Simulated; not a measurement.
## Polarisability and absorbance of two-dimensional WSO (model structure)

Aim: how much light one layer of WSO (model structure) absorbs, and at which energies. The structure is a model built here, which may or may not match a known phase.

Program: an electronic-structure code. Level of theory: DFT, PBE, plane-wave PAW, default files, scalar-relativistic, independent-particle optical response without local fields. Results are calculated unless marked as measured.

## (1) The structure

The cell holds 3 atoms: 1 W, 1 S and 1 O. Its edges and angles: a = 2.880 Å, b = 2.880 Å, c = 29.460 Å, α = 90.0°, β = 90.0°, γ = 120.0°. The S of the upper face replaced by O in a single layer of WS2. Vacuum lies along c. The height across the vacuum is the one that the program set for its solve, not the one typed.

## (2) Relaxation

Spectra hang on bond lengths, so the cell is first brought to its minimum.

This step: DFT, PBE, plane-wave PAW, default files, scalar-relativistic, relaxation.

File input.yaml:

```yaml
crystal:
  lattice:
    - [2.87995161, 0.0, 0.0]
    - [-1.43997581, 2.49411125, 0.0]
    - [0.0, 0.0, 19.125]
  atoms:
    - { symbol: W, position: [0.0, 0.0, 0.5] }
    - { symbol: S, position: [0.33333333, 0.66666667, 0.42600938] }
    - { symbol: O, position: [0.33333333, 0.66666667, 0.57399062] }
  periodic: [true, true, false]
kpoints:
  mp_grid: { grid: [11, 11, 1] }
scf:
  occupations: { method: fermi_dirac, width: 0.05 }
hamiltonian:
  xc: pbe
  pseudopotentials: { kind: paw }
output:
  forces: true
  stress: true
relax:
  f_tol: 0.02
  max_steps: 50
  cell: {}
```

Launch:

```bash
$ dft run input.yaml --threads 4 --pin off --max-ram 8192MiB --backend cpu --events-out ev --progress --plain --runs-dir out
```

Numbers of over 12 decimals in the logs are rounded to 6 here.

What it wrote:

```text
Warning: crystal.periodic: the lattice vector that does not repeat stood 0.000° off the slab's normal, 19.125 Å along it as the deck builds it. The run solves the slab on a vector along the normal, 29.460 Å long, with every atom where it was (on the deck's vector they left 16.29 Å outside them, and the widest stretch free of ions among them is 1.42 Å). A fractional position that the run reports is one of the run's ce [...]
crystal.periodic: the lattice vector that does not repeat stood 0.000° off the slab's normal, 19.125 Å along it as the deck builds it. The run solves the slab on a vector along the normal, 29.460 Å long, with every atom where it was (on the deck's vector they left 16.29 Å outside them, and the widest stretch free of ions among them is 1.42 Å). A fractional position that the run reports is one of the run's cell, which [...]
Engine: dft, aarch64-unknown-linux-gnu
Pseudopotentials: kind: paw
Pseudopotential: W, paw, valence charge 14, recommended cutoff 420 eV (normal), W.paw
Pseudopotential: S, paw, valence charge 6, recommended cutoff 420 eV (normal), S.paw
Pseudopotential: O, paw, valence charge 6, recommended cutoff 420 eV (normal), O.paw
Functional definition: PBE
  parameter kappa = 0.804
  parameter beta = 0.066725
  exchange = pbe_x(kappa = kappa, mu = beta*pi^2/3)
  correlation = pbe_c(beta = beta)
Crystal: 3 atoms, lattice volume = 211.611 Å³
Basis set: ecut = 420 eV, 4143 PW (Γ), exchange–correlation on 40×40×400 points (8 copies of the dense FFT grid, shifted against one another)
Bands: 17, of which v1, the nominal top of the filled ones, is band 13 counted from 1 (12 counted from 0)
Symmetry: 6 space group operations
Space group: P3m1 (ITA 156), of the structure as read, at distance tolerance 6.0e-5 Å
k-points: 16 of 121 (time reversal used)
Non-local potential: W, projectors of the file, l = 0: 3, l = 1: 2, l = 2: 2, l = 3: 1
Non-local potential: S, projectors of the file, l = 0: 2, l = 1: 2, l = 2: 2
Non-local potential: O, projectors of the file, l = 0: 2, l = 1: 2, l = 2: 1
PAW form: soft (Blöchl's): semilocal exchange-correlation on the pseudo side does not see the compensation charge
PAW one-centre angular grid: W, 590 points (default); XC on 64 Gauss nodes
PAW one-centre angular grid: S, 110 points (default); XC on 64 Gauss nodes
PAW one-centre angular grid: O, 110 points (default); XC on 64 Gauss nodes
Initial density: superposition of atomic densities (neutral atoms: chi_scale 0, normalization atom), corrected by the library's trained network
Initial wavefunctions: pseudopotential atomic-orbital guess
Functional: x = pbe(κ = 0.804, μ = 0.219515), c = pbe(β = 0.066725)
SCF iter   1: F=—  HF=-11854.254954 eV  |F-HF|=—  |Δ(HF+E_count)|=         —  Δρ=1.21e-2  dr2=1.44e0  ethr=1.77e-3  ⟨swp⟩=15.6  Hψ=3015  notcnv=0
preconditioner: auto → Resta (q_TF=auto, 1.924 Å⁻¹)  ε∞=2.1  [insulator: Δε(μ)=2.108 eV  Ē_g=10.314 eV  σ=0.050 eV  W_gap=1.00  n_scr=18 (ndim 8)  ℏωp=10.8 eV  f_vac=0.789  D(μ)=0.00/eV (n_scr^D=0)  ε∞_Penn≈2.1  vacuum switching on, ρ_ref=7.7e-3 e/Å³]
SCF iter   2: F=—  HF=-11854.647430 eV  |F-HF|=—  |Δ(HF+E_count)|=   3.92e-1  Δρ=2.65e-2  dr2=4.88e0  ethr=1.77e-3  ⟨swp⟩=6.2  Hψ=1009  notcnv=0  recentre
SCF iter   3: F=—  HF=-11854.128509 eV  |F-HF|=—  |Δ(HF+E_count)|=   5.19e-1  Δρ=2.94e-3  dr2=1.03e-2  ethr=1.77e-3  ⟨swp⟩=4.9  Hψ=773  notcnv=0
SCF iter   4: F=—  HF=-11854.136528 eV  |F-HF|=—  |Δ(HF+E_count)|=   8.02e-3  Δρ=2.97e-3  dr2=4.13e-2  ethr=3.95e-5  ⟨swp⟩=4.3  Hψ=954  notcnv=0
SCF iter   5: F=—  HF=-11854.132018 eV  |F-HF|=—  |Δ(HF+E_count)|=   4.51e-3  Δρ=6.63e-4  dr2=5.35e-3  ethr=3.95e-5  ⟨swp⟩=3.1  Hψ=552  notcnv=0
SCF iter   6: F=—  HF=-11854.131608 eV  |F-HF|=—  |Δ(HF+E_count)|=   4.10e-4  Δρ=2.59e-4  dr2=3.37e-4  ethr=2.06e-5  ⟨swp⟩=2.3  Hψ=399  notcnv=0
SCF iter   7: F=—  HF=-11854.131621 eV  |F-HF|=—  |Δ(HF+E_count)|=   1.29e-5  Δρ=7.83e-5  dr2=4.47e-5  ethr=1.29e-6  ⟨swp⟩=3.5  Hψ=617  notcnv=0
SCF iter   8: F=—  HF=-11854.131583 eV  |F-HF|=—  |Δ(HF+E_count)|=   3.83e-5  Δρ=3.36e-5  dr2=6.11e-6  ethr=1.72e-7  ⟨swp⟩=3.5  Hψ=594  notcnv=0
SCF iter   9: F=—  HF=-11854.131582 eV  |F-HF|=—  |Δ(HF+E_count)|=   7.50e-7  Δρ=1.31e-5  dr2=6.28e-7  ethr=2.35e-8  ⟨swp⟩=2.4  Hψ=442  notcnv=0
SCF iter  10: F=-11854.131582 eV  HF=-11854.131582 eV  |F-HF|=7.66e-10  |Δ(HF+E_count)|=   3.62e-8  Δρ=1.23e-6  dr2=2.45e-9  ethr=3.85e-10  ⟨swp⟩=6.9  Hψ=1827  notcnv=0
SCF 1 converged in 10 iterations: F = -11854.131582 eV  dr2 = 2.45e-9
  greatest PAW one-centre occupation: 0.999 electrons in one spin orbital (limit 2), on the W atom at site 0 (counted from 0), in its partial waves of l = 0
relax step   1: F+E_penalty+E_count = -11854.13158172 eV  Δ(F+E_penalty+E_count) = +0.000e0 eV  max|allowed force component| = 1.122e1 eV/Å  Δτ_max = 0.0000 Å  P = +20.428 N/m  Ω = 211.611 Å³  fix = [c, alpha, beta]  reactions: c +0.000 N/m  (10 SCF iters, dr2 threshold 1.00e-7 eV, accepted)
Crystal: 3 atoms, lattice volume = 232.777 Å³
Basis set: ecut = 420 eV, 4455 PW (Γ), exchange–correlation on 40×40×400 points (8 copies of the dense FFT grid, shifted against one another)
Initial density: handed on by an earlier stage of this run
Initial wavefunctions: those handed on with the density
iter 1 solved again at ethr=2.05e-3 eV; its pass at ethr=3.10e-3 eV (dr2=5.33e-1 eV) is discarded
SCF iter   1: F=—  HF=-11855.736296 eV  |F-HF|=—  |Δ(HF+E_count)|=         —  Δρ=1.66e-2  dr2=5.33e-1  ethr=2.05e-3  ⟨swp⟩=1.1  Hψ=3057  notcnv=0
preconditioner: auto → none  [insulator: Δε(μ)=1.357 eV  Ē_g=10.268 eV  σ=0.050 eV  W_gap=1.00  n_scr=16 (ndim 8)  ℏωp=10.3 eV  f_vac=0.790  D(μ)=0.00/eV (n_scr^D=0)  ε∞_Penn≈2.0]
SCF iter   2: F=—  HF=-11855.700811 eV  |F-HF|=—  |Δ(HF+E_count)|=   3.55e-2  Δρ=1.13e-2  dr2=7.10e-1  ethr=2.05e-3  ⟨swp⟩=4.1  Hψ=695  notcnv=0
SCF iter   3: F=—  HF=-11855.644082 eV  |F-HF|=—  |Δ(HF+E_count)|=   5.67e-2  Δρ=5.45e-3  dr2=4.71e-1  ethr=2.05e-3  ⟨swp⟩=4.2  Hψ=677  notcnv=0
SCF iter   4: F=—  HF=-11855.600121 eV  |F-HF|=—  |Δ(HF+E_count)|=   4.40e-2  Δρ=3.44e-3  dr2=2.12e-2  ethr=1.81e-3  ⟨swp⟩=3.0  Hψ=438  notcnv=0
SCF iter   5: F=—  HF=-11855.599035 eV  |F-HF|=—  |Δ(HF+E_count)|=   1.09e-3  Δρ=2.00e-3  dr2=4.40e-3  ethr=8.14e-5  ⟨swp⟩=3.4  Hψ=696  notcnv=0
SCF iter   6: F=—  HF=-11855.599876 eV  |F-HF|=—  |Δ(HF+E_count)|=   8.41e-4  Δρ=7.22e-4  dr2=1.14e-3  ethr=1.69e-5  ⟨swp⟩=3.4  Hψ=606  notcnv=0
SCF iter   7: F=—  HF=-11855.599836 eV  |F-HF|=—  |Δ(HF+E_count)|=   3.99e-5  Δρ=3.23e-4  dr2=2.42e-4  ethr=4.39e-6  ⟨swp⟩=2.1  Hψ=408  notcnv=0
[...]
iter 1 solved again at ethr=1.24e-4 eV; its pass at ethr=3.10e-3 eV (dr2=3.22e-2 eV) is discarded
SCF iter   1: F=—  HF=-11855.674888 eV  |F-HF|=—  |Δ(HF+E_count)|=         —  Δρ=3.87e-3  dr2=2.97e-2  ethr=1.24e-4  ⟨swp⟩=3.6  Hψ=2789  notcnv=0
preconditioner: auto → none  [insulator: Δε(μ)=1.727 eV  Ē_g=10.068 eV  σ=0.050 eV  W_gap=1.00  n_scr=16 (ndim 8)  ℏωp=10.4 eV  f_vac=0.787  D(μ)=0.00/eV (n_scr^D=0)  ε∞_Penn≈2.1]
SCF iter   2: F=—  HF=-11855.667533 eV  |F-HF|=—  |Δ(HF+E_count)|=   7.36e-3  Δρ=1.55e-3  dr2=2.61e-2  ethr=1.14e-4  ⟨swp⟩=3.4  Hψ=623  notcnv=0
SCF iter   3: F=—  HF=-11855.675959 eV  |F-HF|=—  |Δ(HF+E_count)|=   8.43e-3  Δρ=2.52e-3  dr2=1.13e-1  ethr=1.00e-4  ⟨swp⟩=4.3  Hψ=668  notcnv=0  recentre
SCF iter   4: F=—  HF=-11855.664853 eV  |F-HF|=—  |Δ(HF+E_count)|=   1.11e-2  Δρ=6.85e-4  dr2=3.23e-4  ethr=1.00e-4  ⟨swp⟩=3.1  Hψ=578  notcnv=0
SCF iter   5: F=—  HF=-11855.665034 eV  |F-HF|=—  |Δ(HF+E_count)|=   1.81e-4  Δρ=2.79e-4  dr2=3.39e-4  ethr=1.24e-6  ⟨swp⟩=4.6  Hψ=750  notcnv=0
SCF iter   6: F=—  HF=-11855.664989 eV  |F-HF|=—  |Δ(HF+E_count)|=   4.47e-5  Δρ=1.23e-4  dr2=6.10e-5  ethr=1.24e-6  ⟨swp⟩=2.8  Hψ=415  notcnv=0
SCF iter   7: F=—  HF=-11855.664925 eV  |F-HF|=—  |Δ(HF+E_count)|=   6.45e-5  Δρ=5.81e-5  dr2=5.25e-6  ethr=2.35e-7  ⟨swp⟩=3.5  Hψ=500  notcnv=0
SCF iter   8: F=—  HF=-11855.664924 eV  |F-HF|=—  |Δ(HF+E_count)|=   1.37e-7  Δρ=2.20e-5  dr2=2.20e-6  ethr=2.02e-8  ⟨swp⟩=3.6  Hψ=662  notcnv=0
SCF iter   9: F=—  HF=-11855.664924 eV  |F-HF|=—  |Δ(HF+E_count)|=   3.44e-7  Δρ=9.60e-6  dr2=4.42e-7  ethr=8.47e-9  ⟨swp⟩=2.0  Hψ=374  notcnv=0
SCF iter  10: F=-11855.664924 eV  HF=-11855.664924 eV  |F-HF|=1.38e-9  |Δ(HF+E_count)|=   5.29e-8  Δρ=9.10e-7  dr2=1.72e-9  ethr=1.15e-9  ⟨swp⟩=7.6  Hψ=1347  notcnv=0
SCF 3 converged in 10 iterations: F = -11855.664924 eV  dr2 = 1.72e-9
relax step   3: F+E_penalty+E_count = -11855.66492403 eV  Δ(F+E_penalty+E_count) = -6.513e-2 eV  max|allowed force component| = 1.429e-1 eV/Å  Δτ_max = 0.0591 Å  P = +0.161 N/m  Ω = 229.392 Å³  energy of the carried Pulay correction = -7.079e-3 eV  fix = [c, alpha, beta]  reactions: c +0.000 N/m  (10 SCF iters, dr2 threshold 3.00e-7 eV, accepted)
[...]
relax step   4: F+E_penalty+E_count = -11855.66528078 eV  Δ(F+E_penalty+E_count) = -3.567e-4 eV  max|allowed force component| = 1.054e-2 eV/Å  Δτ_max = 0.0059 Å  P = -0.140 N/m  Ω = 230.175 Å³  energy of the carried Pulay correction = -7.377e-3 eV  fix = [c, alpha, beta]  reactions: c -0.000 N/m  (6 SCF iters, dr2 threshold 3.00e-7 eV, accepted)
[...]
relax step   5: F+E_penalty+E_count = -11855.66537636 eV  Δ(F+E_penalty+E_count) = -9.558e-5 eV  max|allowed force component| = 6.413e-3 eV/Å  Δτ_max = 0.0002 Å  P = -0.032 N/m  Ω = 230.002 Å³  energy of the carried Pulay correction = -7.311e-3 eV  fix = [c, alpha, beta]  reactions: c -0.000 N/m  (6 SCF iters, dr2 threshold 2.97e-8 eV, accepted)
[...]
relax step   6: F+E_penalty+E_count = -11855.67706379 eV  Δ(F+E_penalty+E_count) = -1.169e-2 eV  max|allowed force component| = 7.191e-3 eV/Å  Δτ_max = 0.0000 Å  P = +0.230 N/m  Ω = 230.002 Å³  fix = [c, alpha, beta]  reactions: c +0.000 N/m  stress off target by 2.30e-1 N/m on what of the cell is left free  SCF on the basis re-selected at this cell (its energy is not comparable with the rows above)  (11 SCF iters)
[...]
relax step   7: F+E_penalty+E_count = -11855.67702426 eV  Δ(F+E_penalty+E_count) = +3.953e-5 eV  max|allowed force component| = 5.963e-4 eV/Å  Δτ_max = 0.0011 Å  P = +0.016 N/m  Ω = 230.410 Å³  energy of the carried Pulay correction = -1.500e-4 eV  fix = [c, alpha, beta]  reactions: c +0.000 N/m  (6 SCF iters, dr2 threshold 8.04e-8 eV, accepted)
iter 1 solved again at ethr=2.02e-7 eV; its pass at ethr=3.10e-3 eV (dr2=5.26e-5 eV) is discarded
SCF iter   1: F=—  HF=-11855.677058 eV  |F-HF|=—  |Δ(HF+E_count)|=         —  Δρ=1.42e-5  dr2=2.83e-8  ethr=2.02e-7  ⟨swp⟩=6.9  Hψ=4332  notcnv=0
eigensolver tolerance schedule: the retry pair's looser diagonalisation over-reported the residual by 1855.40 of it (diagonalisation noise at 0.14 of the residual, at the tolerance the schedule requests for it); recorded, not acted on — ethr = c·dr2/N_el stays at c = 1.0e-1
SCF iter   2: F=—  HF=-11855.677107 eV  |F-HF|=—  |Δ(HF+E_count)|=   4.92e-5  Δρ=7.30e-6  dr2=5.42e-8  ethr=1.09e-10  ⟨swp⟩=6.1  Hψ=1062  notcnv=0
SCF iter   3: F=—  HF=-11855.677129 eV  |F-HF|=—  |Δ(HF+E_count)|=   2.17e-5  Δρ=5.96e-6  dr2=1.52e-7  ethr=1.09e-10  ⟨swp⟩=4.3  Hψ=586  notcnv=0  recentre
SCF iter   4: F=—  HF=-11855.677148 eV  |F-HF|=—  |Δ(HF+E_count)|=   1.98e-5  Δρ=2.76e-6  dr2=1.02e-8  ethr=1.09e-10  ⟨swp⟩=3.6  Hψ=499  notcnv=0
SCF iter   5: F=—  HF=-11855.677160 eV  |F-HF|=—  |Δ(HF+E_count)|=   1.12e-5  Δρ=9.42e-7  dr2=2.45e-10  ethr=3.94e-11  ⟨swp⟩=3.3  Hψ=499  notcnv=0
SCF iter   6: F=—  HF=-11855.677162 eV  |F-HF|=—  |Δ(HF+E_count)|=   2.46e-6  Δρ=3.72e-7  dr2=5.27e-11  ethr=1.00e-12  ⟨swp⟩=4.1  Hψ=661  notcnv=0
SCF iter   7: F=-11855.677163 eV  HF=-11855.677163 eV  |F-HF|=2.02e-8  |Δ(HF+E_count)|=   8.35e-7  Δρ=6.69e-8  dr2=7.88e-12  ethr=1.00e-12  ⟨swp⟩=12.8  Hψ=2097  notcnv=0
SCF 8 converged in 7 iterations: F = -11855.677163 eV  dr2 = 7.88e-12
relax step   8: F+E_penalty+E_count = -11855.67716299 eV  Δ(F+E_penalty+E_count) = -1.387e-4 eV  max|allowed force component| = 6.517e-4 eV/Å  Δτ_max = 0.0000 Å  P = +0.017 N/m  Ω = 230.410 Å³  fix = [c, alpha, beta]  reactions: c +0.000 N/m  stress off target by 1.74e-2 N/m on what of the cell is left free  SCF on the basis re-selected at this cell (its energy is not comparable with the rows above)  (7 SCF iters)
basis re-selected at this cell: Δ(F+E_penalty+E_count) = -1.387e-4 eV, ΔP = +0.001 N/m vs the last step (what re-selecting the basis moved, of the pressure what is left beyond the Pulay correction that the steps carried, after the strain that the cell walked since its last selection, with what the two solves' SCF thresholds leave and, on support functions, any second-order correction that the steps lacked; it is no m [...]
SCF converged after 7 iterations
Free energy (F): -11855.677163 eV
Harris-Foulkes:  -11855.677163 eV  (|F-HF|=2.02e-8)
Internal energy: -11855.677163 eV  (E = F + TS)
E sigma→0 (E₀):  -11855.677163 eV
Fermi energy:    -4.829246 eV
--- Per-component energies (eV) ---
  E_band       = -656.011405
  E_kinetic    = 732.640682
  E_local      = -49172.393999  (includes V_loc(G=0)·N_el)
  E_nonlocal   = 76.055198
  E_hartree    = 24146.668324
  E_xc         = -438.078124
  E_vxc        = -420.693772  (∫ρ·V_xc dr)
  E_paw        = -9320.191227  (= ΣΔE_a)
  E_vpaw       = -164.958573  (= ΣTr[D̂ρ^β])
  E_aug_tail   = 0.002362  (compensation charges beyond the density's cutoff)
  E_ewald      = 22119.619622
  E_smearing   = -0.000000  (= −TS)
  E_closure    = -0.000000  (closes the sum)
  Σ components = -11855.677163   (vs F -11855.677163, Δ=0.00e0)
--- Forces (eV/Å), atoms counted from 1 ---
  atom   1  W     -0.00000000    -0.00000000    -0.00036342
  atom   2  S     -0.00000000     0.00000000     0.00065166
  atom   3  O      0.00000000     0.00000000    -0.00028840
  max |Σ_I F_I| component: 1.58e-7 eV/Å
--- 2D stress c σ (N/m, compression-positive) ---
        0.017352       0.000000      -0.000000
        0.000000       0.017352      -0.000000
       -0.000000      -0.000000       0.000000
  P = ½ c Tr σ = 0.0174 N/m
--- Relaxed structure (6 steps of the walk, 6 accepted, 2 SCFs on fresh bases) ---
  F+E_penalty+E_count = -11855.67716299 eV   max|allowed force component| = 6.517e-4 eV/Å   (the final SCF, on the basis selected at the relaxed cell)
  cell:  # Å, volume = 230.4098 Å³
    - [3.005154, 3.0122490580903933e-9, 0]
    - [-1.502577, 2.602539488284, 0]
    - [0, 0, 29.46028243]
  atoms:
    - { symbol: W, position: [2.6680775051122654e-17, 5.336155050885926e-17, 0.329897] }
    - { symbol: S, position: [0.333333, 0.666667, 0.274403] }
    - { symbol: O, position: [0.333333, 0.666667, 0.369469] }
```

Run time: 15 s. Hardware: 4 threads of Arm Neoverse V2, shared host; peak memory 0.5 GiB; 54 s of CPU time.

With the open boundary the program solves in a cell lengthened to 29.5 Å along the normal; volumes below are of that cell.

The steps of the relaxation:

```tsv
step	energy less that of the first step (eV)	largest force component (eV/Å)	volume (Å³)
1	0.0000	11.2217	211.61
2	-1.4682	1.6129	232.78
3	-1.5333	0.1429	229.39
4	-1.5337	0.0105	230.17
5	-1.5338	0.0064	230.00
6*	-1.5455	0.0072	230.00
7	-1.5454	0.0006	230.41
8*	-1.5456	0.0007	230.41
```

Relaxation steps marked * repeat the geometry before them on a plane-wave basis chosen anew for their cell, so energy and pressure can jump there.

Forces are held to the 6 operations that the run works with; a distortion that breaks them can't arise in this run.

```tsv
cell as run	before	after	change
a (Å)	2.880	3.005	+4.3 %
b (Å)	2.880	3.005	+4.3 %
```

The atoms that moved most (Å, along periodic axes as changes of fractional coordinates times the final cell, across vacuum about the mean position):

```tsv
atom	dx	dy	dz	length
W1	0.000	0.000	0.156	0.156
O3	0.000	0.000	-0.093	0.093
S2	0.000	0.000	-0.063	0.063
```

The relaxed structure:

```cif
data_structure
_symmetry_space_group_name_H-M 'P 1'
_symmetry_Int_Tables_number 1
_cell_length_a 3.0052
_cell_length_b 3.0052
_cell_length_c 29.4603
_cell_angle_alpha 90.000
_cell_angle_beta 90.000
_cell_angle_gamma 120.000
_cell_volume 230.41
loop_
_atom_site_label
_atom_site_type_symbol
_atom_site_fract_x
_atom_site_fract_y
_atom_site_fract_z
_atom_site_occupancy
W1 W 0.00000 0.00000 0.32990 1
S2 S 0.33333 0.66667 0.27440 1
O3 O 0.33333 0.66667 0.36947 1
```

The relaxation ends with a largest force component of 6.5e-4 eV/Å.

(Part 1 of 2 ends here.)

[Logs are printed without paths, hosts, clocks, repeated set-up lines and the standing remarks that a program may print on its own settings, such as how far it seeks lower states.]

[Hosts, paths, dates, database ids (printed as entryN), source tags and the programs' standing remarks are cut or masked in the printed files.]
